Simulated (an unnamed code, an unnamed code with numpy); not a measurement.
# HfO2: hot electrons and the phonons, part 2 of 3

How does electronic heating change the bonding of HfO2?

unnamed code; DFT LDA, scalar-relativistic, plane waves, PAW.

So far. Step 8 (Phonons, smearing width 0.5 eV, width 0.5 eV): Against step 6 (now smearing width 0.5 eV and width 0.5 eV), the free energy moves by -6.7 meV an atom and the gap on the ground-state mesh goes from 3.50 to 3.53 eV. Step 9 (Ground state, smearing width 0.9 eV, width 0.9 eV): Against step 7 (now smearing width 0.9 eV and width 0.9 eV), the free energy moves by -113.3 meV an atom, the gap on the ground-state mesh goes from 3.53 to 3.72 eV and the pressure goes from -16.17 to -12.37 GPa.

## (10) Phonons, smearing width 0.9 eV, width 0.9 eV

Against step 8, at the same geometry, the smearing width changes.

input.yaml

```yaml
crystal:
  lattice:
    - [0.0, 2.5575, 2.5575]
    - [2.5575, 0.0, 2.5575]
    - [2.5575, 2.5575, 0.0]
  atoms:
    - { symbol: Hf, position: [0.0, 0.0, 0.0] }
    - { symbol: O, position: [0.25, 0.25, 0.25] }
    - { symbol: O, position: [0.75, 0.75, 0.75] }
kpoints:
  mp_grid: { grid: [12, 12, 12] }
hamiltonian:
  xc: lda
scf:
  occupations: { method: fermi_dirac, width: 0.9 }
  n_extra_bands: 9
output:
  eigenvalues: true
phonons:
  method: dfpt
```

Command:

```bash
$ dft run input.yaml --threads 4 --pin off --max-ram 8192MiB --backend cpu --events-out ev --progress --plain --runs-dir out
```

Numbers of over 12 decimals in the logs are rounded to 6 here.

The program printed:

```text
[...]
Crystal: 3 atoms, lattice volume = 33.456 Å³
Basis set: ecut = 420 eV, 645 PW (Γ), exchange–correlation on 50×50×50 points (8 copies of the dense FFT grid, shifted against one another)
Bands: 28, of which v1, the nominal top of the filled ones, is band 19 counted from 1 (18 counted from 0)
Symmetry: 48 space group operations
k-points: 163 of 1728 (irreducible under 8 space group operations, time reversal used)
[...]
k-point 2: bands = [... 15 lower, 10.4436, 13.6049, 13.9063, 13.9063, 19.2785, 19.2785, 21.4250, 24.1947, ... 5 higher]
  k-point 162: bands = [... 15 lower, 12.4382, 12.4382, 13.5792, 14.7483, 19.6905, 20.0846, 21.9827, 21.9827, ... 5 higher]
[...]
ASR residual: 8.308e-4 → 0.000e0 eV/Å²; symmetrization residual: 7.037e-7 eV/Å²
  ASR residual per site (eV/Å²): 8.31e-4 6.12e-4 6.12e-4
  Γ frequencies (cm⁻¹): 0.00 0.00 0.00 207.28 207.28 207.28 526.02 526.02 526.02
[...]
[key lines of the parts left out:]
SCF converged after 9 iterations
Free energy (F): -16593.226182 eV
Fermi energy:    16.810567 eV
```

Run time: 15 s. Hardware: 4 threads of Arm Neoverse V1, shared host; peak memory 0.72 GiB; 56 s of CPU time.

Against step 8 (now smearing width 0.9 eV and width 0.9 eV), the free energy moves by -113.3 meV an atom and the gap on the ground-state mesh goes from 3.53 to 3.72 eV.

## (11) The series

This step: DFT LDA, scalar-relativistic, plane waves, PAW (unnamed code with numpy post-processing).

At the cell of the ground state; adiabatic phonons, no LO-TO term. Series, by row:

| Fermi-Dirac width x as an electron temperature (eV) | electron temperature (K) | pressure change (GPa) | gap between the band sets (eV) | Fermi level - valence top (eV) | largest force component (eV/Å) | highest Γ mode (cm⁻¹) | lowest optical Γ mode (cm⁻¹) | lowest mode off Γ (cm⁻¹) |
| --- | --- | --- | --- | --- | --- | --- | --- | --- |
| 0.05 | 580 | 0.001 | 3.505 | 1.768 | 0 | 537.6 | 174.4 | - |
| 0.2 | 2321 | 0.001 | 3.505 | 1.743 | 0 | 537.6 | 174.4 | - |
| 0.5 | 5802 | 0.381 | 3.528 | 1.711 | 0 | 536.5 | 177.4 | - |
| 0.9 | 10444 | 4.176 | 3.719 | 1.862 | 0 | 526 | 207.3 | - |

Table of frequency by Fermi-Dirac width x as an electron temperature:

| Fermi-Dirac width x as an electron temperature (eV) | highest Γ mode (cm⁻¹) | lowest optical Γ mode (cm⁻¹) |
| --- | --- | --- |
| 0.050 | 538 | 174 |
| 0.200 | 538 | 174 |
| 0.500 | 536 | 177 |
| 0.900 | 526 | 207 |

## (12) Dispersion with thermal carriers, carrier screening no

The reference: the carriers enter the force constants, but the long-range dipole term is left unscreened.

This step: DFT LDA, scalar-relativistic, plane waves, PAW (unnamed code).

input.yaml, the sections that differ from step 10:

```yaml
scf:
  occupations: { method: fermi_dirac, width: 0.2 }
  n_extra_bands: 9
phonons:
  method: dfpt
  qmesh: [2, 2, 2]
  temperatures: { t_max: 1000, t_step: 50 }
  qpath:
    path:
      - [[0.0, 0.0, 0.0], [0.5, 0.0, 0.5], [0.625, 0.25, 0.625]]
      - [[0.375, 0.375, 0.75], [0.0, 0.0, 0.0], [0.5, 0.5, 0.5], [0.5, 0.25, 0.75], [0.5, 0.0, 0.5]]
    npoints: 10
# crystal, kpoints, hamiltonian, output: as in step 10
```

The program printed:

```text
Warning: phonons: the dynamical matrix that this run interpolates holds no multipole term above the dipole-dipole one, and a site of this crystal is no centre of inversion, so its interpolated transverse optical and acoustic branches and sound speeds can stay off near Gamma, and the density of states and the thermodynamics with them. What a run solves at a wave vector of phonons.qpoints, Gamma apart, where the deck admits one, is free of this, and under fd what a larger phonons.supercell samples
[...]
Crystal: 3 atoms, lattice volume = 33.456 Å³
Basis set: ecut = 420 eV, 645 PW (Γ), exchange–correlation on 50×50×50 points (8 copies of the dense FFT grid, shifted against one another)
Bands: 28, of which v1, the nominal top of the filled ones, is band 19 counted from 1 (18 counted from 0)
Symmetry: 48 space group operations
k-points: 72 of 1728
[...]
SCF iter   1: F=—  HF=-16592.892816 eV  |F-HF|=—  |Δ(HF+E_count)|=         —  Δρ=1.87e-2  dr2=1.06e-1  ethr=1.77e-3  ⟨swp⟩=4.7  Hψ=7421  notcnv=0
[...]
SCF iter   9: F=-16592.866167 eV  HF=-16592.866167 eV  |F-HF|=1.09e-11  |Δ(HF+E_count)|=  1.46e-11  Δρ=3.15e-8  dr2=1.14e-13  ethr=1.00e-12  ⟨swp⟩=9.3  Hψ=9342  notcnv=0
SCF 1 converged in 9 iterations: F = -16592.866167 eV  dr2 = 1.14e-13
[...]
iter 1 solved again at ethr=1.55e-8 eV; its pass at ethr=3.10e-3 eV (dr2=5.88e-6 eV) is discarded
SCF iter   1: F=—  HF=-16592.866167 eV  |F-HF|=—  |Δ(HF+E_count)|=         —  Δρ=1.97e-7  dr2=5.56e-12  ethr=1.55e-8  ⟨swp⟩=3.4  Hψ=12988  notcnv=0
eigensolver tolerance schedule: the retry pair's looser diagonalisation over-reported the residual by 1058794.33 of it (diagonalisation noise at an unbounded share of the residual, at the tolerance the schedule requests for it); recorded, not acted on — ethr = c·dr2/N_el stays at c = 1.0e-1
[...]
SCF iter   2: F=—  HF=-16592.866167 eV  |F-HF|=—  |Δ(HF+E_count)|=   5.24e-7  Δρ=1.88e-7  dr2=9.67e-12  ethr=1.00e-12  ⟨swp⟩=7.0  Hψ=9277  notcnv=0
SCF iter   3: F=-16592.866167 eV  HF=-16592.866167 eV  |F-HF|=0.00e0  |Δ(HF+E_count)|=  3.64e-12  Δρ=6.68e-8  dr2=7.02e-13  ethr=1.00e-12  ⟨swp⟩=1.6  Hψ=4389  notcnv=0
SCF 2 converged in 3 iterations: F = -16592.866167 eV  dr2 = 7.02e-13
k-points: 163 of 1728 (irreducible under 8 space group operations, time reversal used)
[...]
SCF iter   3: F=-16592.866160 eV  HF=-16592.866160 eV  |F-HF|=7.28e-12  |Δ(HF+E_count)|=  1.46e-11  Δρ=2.09e-7  dr2=1.29e-11  ethr=1.00e-12  ⟨swp⟩=1.8  Hψ=10252  notcnv=0
SCF 3 converged in 3 iterations: F = -16592.866160 eV  dr2 = 1.29e-11
NSCF: frozen V_eff on 1 k-points
[...]
DFPT response loops at q = (0, 0, 0) (fractional): preconditioner auto → Kerker (q_TF=auto, 2.787 Å⁻¹) (partly filled bands, converged f_vac=0.066); β = 1.00, the filter's whole step (`scf.mixing.beta` (0.50) is not read by the response loops under this deck's `scf.mixing.preconditioner`; to damp them name `kerker` or `kerker_dos`, under which they read `scf.mixing.beta`, and type it under 1.00, their step now; both keys bind the ground state too); Broyden in place of MSR1
[...]
SCF converged after 9 iterations
Free energy (F): -16592.866167 eV
[...]
Internal energy: -16592.866079 eV  (E = F + TS)
E sigma→0 (E₀):  -16592.866123 eV
Entropy (-TS):   -0.000088 eV (-0.029 meV/atom)
Fermi energy:    16.863858 eV
[...]
--- Band table (eV; the first three rows and the last of 72) ---
  k-point 0: bands = [... 15 lower, 9.8335, 14.5082, 14.5082, 14.5082, 18.7492, 18.7492, 20.5271, 25.1616, ... 5 higher]
  k-point 1: bands = [... 15 lower, 10.0264, 14.2866, 14.3710, 14.3710, 18.8881, 18.8881, 20.8246, 24.8235, ... 5 higher]
  k-point 2: bands = [... 15 lower, 10.5410, 13.7508, 14.0481, 14.0481, 19.1920, 19.1920, 21.4769, 24.1405, ... 5 higher]
  k-point 71: bands = [... 15 lower, 12.5616, 12.5616, 13.6983, 14.9185, 19.6647, 19.9716, 21.9073, 21.9073, ... 5 higher]
--- Phonons (Γ-DFPT): 2 representative perturbations + reference (Σ response iterations 6) ---
  ASR residual: 2.303e-6 → 0.000e0 eV/Å²; symmetrization residual: 3.284e-7 eV/Å²
  ASR residual per site (eV/Å²): 7.72e-7 2.30e-6 2.30e-6
  Γ frequencies (cm⁻¹): 0.00 0.00 0.00 174.38 174.38 174.38 537.65 537.65 537.65
  Unit cell's response to a homogeneous field, on a k mesh of 12×12×12: 1 representative field direction (Σ response iterations 7)
  ε∞ (high-frequency dielectric tensor):
        5.430914     0.000000     0.000000
        0.000000     5.430914     0.000000
        0.000000    -0.000000     5.430914
  ε⁰ (static dielectric tensor): not given — the deck does not say what the cell's rigid motions are, and on a molecule in a box or a wire the rigid rotations would enter the sum over the modes at Γ. For a crystal or a slab, whose only rigid motions are the translations, set phonons.rigid_motions: translations.
  Born effective charges Z* (e; rows j = field, columns β = displacement):
    site 0:
         5.56004   -0.00000    0.00000
         0.00000    5.56004    0.00000
        -0.00000   -0.00000    5.56004
    site 1:
        -2.78002    0.00000    0.00000
        -0.00000   -2.78002   -0.00000
         0.00000    0.00000   -2.78002
    site 2:
        -2.78002    0.00000   -0.00000
        -0.00000   -2.78002   -0.00000
        -0.00000    0.00000   -2.78002
  Z* charge neutrality: 1.868e-5 e pre-enforcement
  k-mesh period / interband length: 43.4 Å / 1.43 Å = 30.42 at k = (0.0000, 0.0000, 0.0000), direct gap 4.241 eV — 14 or more, which is no proof of convergence
  optical modes at Γ without the LO–TO term, one row a degenerate level:
      ω (cm⁻¹)  modes    IR ((D/Å)²/amu)
        174.38      3            78.8555
        537.65      3             0.0000
  optical modes at Γ + LO–TO along q̂ = [1.0000, 0.0000, 0.0000]:
      ω (cm⁻¹)  modes    IR ((D/Å)²/amu)
        174.38      2            52.5703
        537.65      3             0.0000
        582.20      1            26.2852
  optical modes at Γ + LO–TO along q̂ = [0.0000, 1.0000, 0.0000]:
      ω (cm⁻¹)  modes    IR ((D/Å)²/amu)
        174.38      2            52.5703
        537.65      3             0.0000
        582.20      1            26.2852
  optical modes at Γ + LO–TO along q̂ = [0.0000, 0.0000, 1.0000]:
      ω (cm⁻¹)  modes    IR ((D/Å)²/amu)
        174.38      2            52.5703
        537.65      3             0.0000
        582.20      1            26.2852
--- Phonons (arbitrary-q DFPT): 3 irreducible q on the 2×2×2 mesh ---
  q = [0.0000, 0.0000, 0.0000] (star 1, of the zone-centre solve; hermiticity 7.09e-8, symmetrization 9.00e-13): -0.00 -0.00 -0.00 174.38 174.38 174.38 537.65 537.65 537.65
  q = [0.0000, 0.0000, -0.5000] (star 4, 2 solved perturbations on 476 of 1728 k-point pairs; hermiticity 2.71e-7, symmetrization 9.64e-13): 66.64 66.64 160.20 360.93 360.93 468.88 475.09 475.09 551.34
  q = [0.0000, -0.5000, -0.5000] (star 3, 4 solved perturbations in 886 linear systems a pass and spin channel, the states on 280 of 1728 k-point pairs; hermiticity 9.83e-8, symmetrization 6.71e-13): -253.76 71.23 71.23 240.44 261.30 261.30 519.79 519.79 650.60
  sum rule: each row above includes the acoustic sum rule's correction from the zone centre's row sums; it moved no ω² by more than (0.20 cm⁻¹)²
  mesh force constants: q→R imaginary residual 6.09e-17; ASR residual 2.303e-6 → 0.000e0 eV/Å²; symmetrization residual 8.882e-15 eV/Å²
  interpolated dispersion: 63 rows × 9 modes
  density of states and harmonic sums: on the 22×22×22 q-mesh, interpolated from the force constants of a 2×2×2 supercell (with the dipole–dipole term)
  largest difference from the sums on the solved wave vectors: F 8.24e-2 eV, S 1.33e-4 and C_V 5.01e-5 eV/K
  zero-point energy: 0.174346 eV/cell   skipped modes (ω ≤ 0): 61, of them read as no rigid motion or as one in doubt: 58 (1.648e-1 modes/cell left out, lowest -253.76 cm⁻¹)   left out of the sums: 1.83e-2 of the cell's modes: C_V's classical limit lies that fraction below 3 k_B per atom; for a crystal, a wire or a layer, F and S can be off by more, and a phonons.interpolated_qmesh denser along its periods is the remedy for the sampling
```

Elapsed: 87 s, on 4 threads; peak memory 1.4 GiB; 5.6 min of CPU time.

This step gave:

```yaml
free_energy: -16592.8662 eV
energy_per_atom: -5530.9554 eV
cbm_k: 0, -0.5, -0.5
eps_static_absent: rigid_motions_undeclared
lowest_on_path: -253.8 cm⁻¹
zero_point_energy: 0.1743 eV/cell
unstable_on_mesh: yes
share_imaginary: 0.0199
highest_frequency: 650.2 cm⁻¹
mean_frequency: 318.8 cm⁻¹
gap_on_the_ground_state_mesh: 3.505 eV
direct_gap_on_the_ground_state_mesh: 3.505 eV
```

ε∞:

```
5.43 0.00 0.00
0.00 5.43 0.00
0.00 0.00 5.43
```

Born charge (rows field, columns displacement) (e), principal values of the symmetric part by kind of site:

| atom | atoms with these values | low | middle | high | mean |
| --- | --- | --- | --- | --- | --- |
| Hf1 | 1 | 5.56 | 5.56 | 5.56 | 5.56 |
| O2 | 2 | -2.78 | -2.78 | -2.78 | -2.78 |

In full for Hf1:

```
5.56 0.00 0.00
0.00 5.56 0.00
0.00 0.00 5.56
```

LO-TO term included. Phonon branches along the path, in cm⁻¹:

| point | branch 1 | branch 2 | branch 3 | branch 4 | branch 5 | branch 6 | branch 7 | branch 8 | branch 9 |
| --- | --- | --- | --- | --- | --- | --- | --- | --- | --- |
| Γ | 0 | 0 | 0 | 174 | 174 | 538 | 538 | 538 | 582 |
| halfway | 52 | 52 | 180 | 235 | 235 | 348 | 536 | 536 | 620 |
| X | -254 | 71 | 71 | 240 | 261 | 261 | 520 | 520 | 651 |
| halfway | -229 | 72 | 88 | 224 | 271 | 280 | 516 | 524 | 642 |
| U | -147 | 75 | 120 | 194 | 298 | 314 | 503 | 536 | 620 |
| jump to K | -147 | 75 | 120 | 194 | 298 | 314 | 503 | 536 | 620 |
| halfway | 76 | 77 | 144 | 221 | 366 | 448 | 454 | 551 | 572 |
| Γ | 0 | 0 | 0 | 174 | 174 | 538 | 538 | 538 | 582 |
| halfway | 64 | 64 | 120 | 291 | 291 | 501 | 501 | 506 | 564 |
| L | 67 | 67 | 160 | 361 | 361 | 469 | 475 | 475 | 551 |
| halfway | 71 | 125 | 160 | 253 | 262 | 410 | 460 | 568 | 572 |
| W | 69 | 94 | 103 | 166 | 166 | 429 | 429 | 590 | 591 |
| halfway | -203 | 70 | 106 | 216 | 230 | 327 | 498 | 542 | 634 |
| X | -254 | 71 | 71 | 240 | 261 | 261 | 520 | 520 | 651 |

The phonon branches as a text plot (rows in cm⁻¹):

```
    632 |      ************                                 *****
    594 |******            **    *********             *****
    556 | ***              ***********    *************     **
    519 |*** **************       ***********      *          ***
    481 |   *              **    *           *********      **
    443 |                    ****                 *   ******
    406 |    **              ***                   ******  *
    368 |                   *** *              *****        *
    330 |      *          **     *           **    **        *
    293 |              ****                 *        *        **
    255 |       ********          **       *          *       ***
    217 |   ********   ***     ******    **            *     ***
    180 |***   *          ** **     *****               *****
    142 |    **            *******           ************  **
    104 |   *    *     ****  ***  **       **       **   **  **
     67 |  * ************************    ************************
     29 | ***              *        **  **
     -9 |*                            **
    -47 |                                                  *
    -84 |
   -122 |
   -160 |         **     **                                 *
   -197 |               *                                    *
   -235 |           ****                                      ***
         Γ           X  U|K            Γ         L        W     X
```

Tetrahedra on 22 22 22, mean over bins of 10 cm⁻¹. Table of phonon density of states by wavenumber; read off at these points:

| wavenumber (cm⁻¹) | phonon density of states (1/cm⁻¹/cell) |
| --- | --- |
| -255 | 2.0e-5 |
| -235 | 5.3e-4 |
| -205 | 8.2e-4 |
| -185 | 8.7e-4 |
| -155 | 9.0e-4 |
| -135 | 8.4e-4 |
| -105 | 7.0e-4 |
| -85 | 5.7e-4 |
| -55 | 5.3e-4 |
| -35 | 5.6e-4 |
| -5 | 6.3e-4 |
| 15 | 7.9e-4 |
| 45 | 0.00546 |
| 65 | 0.0520 |
| 75 | 0.0548 |
| 85 | 0.0154 |
| 115 | 0.0130 |
| 135 | 0.0123 |
| 155 | 0.0267 |
| 165 | 0.0231 |
| 185 | 0.0123 |
| 215 | 0.0130 |
| 235 | 0.0137 |
| 265 | 0.0136 |
| 285 | 0.0111 |
| 315 | 0.0103 |
| 335 | 0.0105 |
| 355 | 0.0117 |
| 385 | 0.00792 |
| 405 | 0.0117 |
| 435 | 0.00429 |
| 455 | 0.0105 |
| 485 | 0.0138 |
| 505 | 0.0142 |
| 535 | 0.0334 |
| 555 | 0.0222 |
| 585 | 0.0174 |
| 605 | 0.0109 |
| 635 | 0.00562 |
| 655 | 2.0e-5 |

Harmonic. Thermo, by row:

| T (K) | F_vib (meV/atom) | S (J/mol-atom/K) | C_V (J/mol-atom/K) |
| --- | --- | --- | --- |
| 0 | 58.12 | 0 | 0 |
| 50 | 57.71 | 2.529 | 4.555 |
| 100 | 55.19 | 7.183 | 9.189 |
| 150 | 50.3 | 11.64 | 12.93 |
| 200 | 43.18 | 15.79 | 15.88 |
| 250 | 34 | 19.57 | 18.01 |
| 300 | 22.96 | 23 | 19.53 |
| 350 | 10.22 | 26.09 | 20.6 |
| 400 | -4.04 | 28.9 | 21.38 |
| 450 | -19.68 | 31.45 | 21.96 |
| 500 | -36.59 | 33.79 | 22.39 |
| 550 | -54.67 | 35.94 | 22.73 |
| 600 | -73.81 | 37.93 | 22.99 |
| 650 | -93.95 | 39.77 | 23.2 |
| 700 | -115 | 41.5 | 23.36 |
| 750 | -136.9 | 43.12 | 23.5 |
| 800 | -159.7 | 44.64 | 23.62 |
| 850 | -183.2 | 46.07 | 23.71 |
| 900 | -207.4 | 47.43 | 23.79 |
| 950 | -232.3 | 48.72 | 23.86 |
| 1000 | -257.9 | 49.94 | 23.92 |

The C_V, S by temperature; values in J/mol-atom/K:

| temperature (K) | C_V | S |
| --- | --- | --- |
| 0 | 0 | 0 |
| 50 | 4.55 | 2.53 |
| 100 | 9.19 | 7.18 |
| 150 | 12.9 | 11.6 |
| 200 | 15.9 | 15.8 |
| 250 | 18.0 | 19.6 |
| 300 | 19.5 | 23.0 |
| 350 | 20.6 | 26.1 |
| 400 | 21.4 | 28.9 |
| 450 | 22.0 | 31.5 |
| 500 | 22.4 | 33.8 |
| 550 | 22.7 | 35.9 |
| 600 | 23.0 | 37.9 |
| 650 | 23.2 | 39.8 |
| 700 | 23.4 | 41.5 |
| 750 | 23.5 | 43.1 |
| 800 | 23.6 | 44.6 |
| 850 | 23.7 | 46.1 |
| 900 | 23.8 | 47.4 |
| 950 | 23.9 | 48.7 |
| 1000 | 23.9 | 49.9 |

No LO-TO term; unit eigenvectors of the mass-weighted matrix. Modes at Γ, with each element's share of the kinetic energy:

| mode | frequency (cm⁻¹) | symmetry | Hf % | O % |
| --- | --- | --- | --- | --- |
| 1 | 0.0 | T1u | 85 | 15 |
| 2 | 0.0 | T1u | 85 | 15 |
| 3 | 0.0 | T1u | 85 | 15 |
| 4 | 174.4 | T1u | 15 | 85 |
| 5 | 174.4 | T1u | 15 | 85 |
| 6 | 174.4 | T1u | 15 | 85 |
| 7 | 537.6 | T2g | 0 | 100 |
| 8 | 537.6 | T2g | 0 | 100 |
| 9 | 537.6 | T2g | 0 | 100 |

Displacements in mode 6 (174.4 cm⁻¹), the largest set to 1:
```
Hf1 -0.18 -0.05 -0.13
O2   1.00  0.27  0.71
O3   1.00  0.27  0.71
```

Displacements in mode 7 (537.6 cm⁻¹), the largest set to 1:
```
Hf1  0.00  0.00  0.00
O2  -0.16  0.10 -1.00
O3   0.16 -0.10  1.00
```

Lowest modes at the softest wavevector of the mesh; phase exp(i q.(R + tau)). The modes at q = (0.500, 0.500, 0.000) (shares of kinetic energy by element, %) (negative means imaginary):

| mode | frequency (cm⁻¹) | Hf % | O % |
| --- | --- | --- | --- |
| 1 | -253.8 | 0 | 100 |
| 2 | 71.2 | 100 | 0 |
| 3 | 71.2 | 100 | 0 |
| 4 | 240.4 | 100 | 0 |
| 5 | 261.3 | 0 | 100 |
| 6 | 261.3 | 0 | 100 |

Displacements in mode 1 (-253.8 cm⁻¹), the largest set to 1, in the home cell:
```
Hf1 0.00 0.00 0.00
O2  0.00 0.00 1.00
O3  0.00 0.00 1.00
```

Displacements in mode 4 (240.4 cm⁻¹), the largest set to 1, in the home cell:
```
Hf1 0.00 0.00 1.00
O2  0.00 0.00 0.00
O3  0.00 0.00 0.00
```

(Part 2 of 3 ends here.)

[Launcher and loader lines and one remark on files are left out of these logs.]

[Logs are printed without paths, hosts, clocks, repeated set-up lines and the standing remarks that a program may print on its own settings, such as how far it seeks lower states.]

[Hosts, paths, dates, database ids (printed as entryN), source tags and the programs' standing remarks are cut or masked in the printed files.]
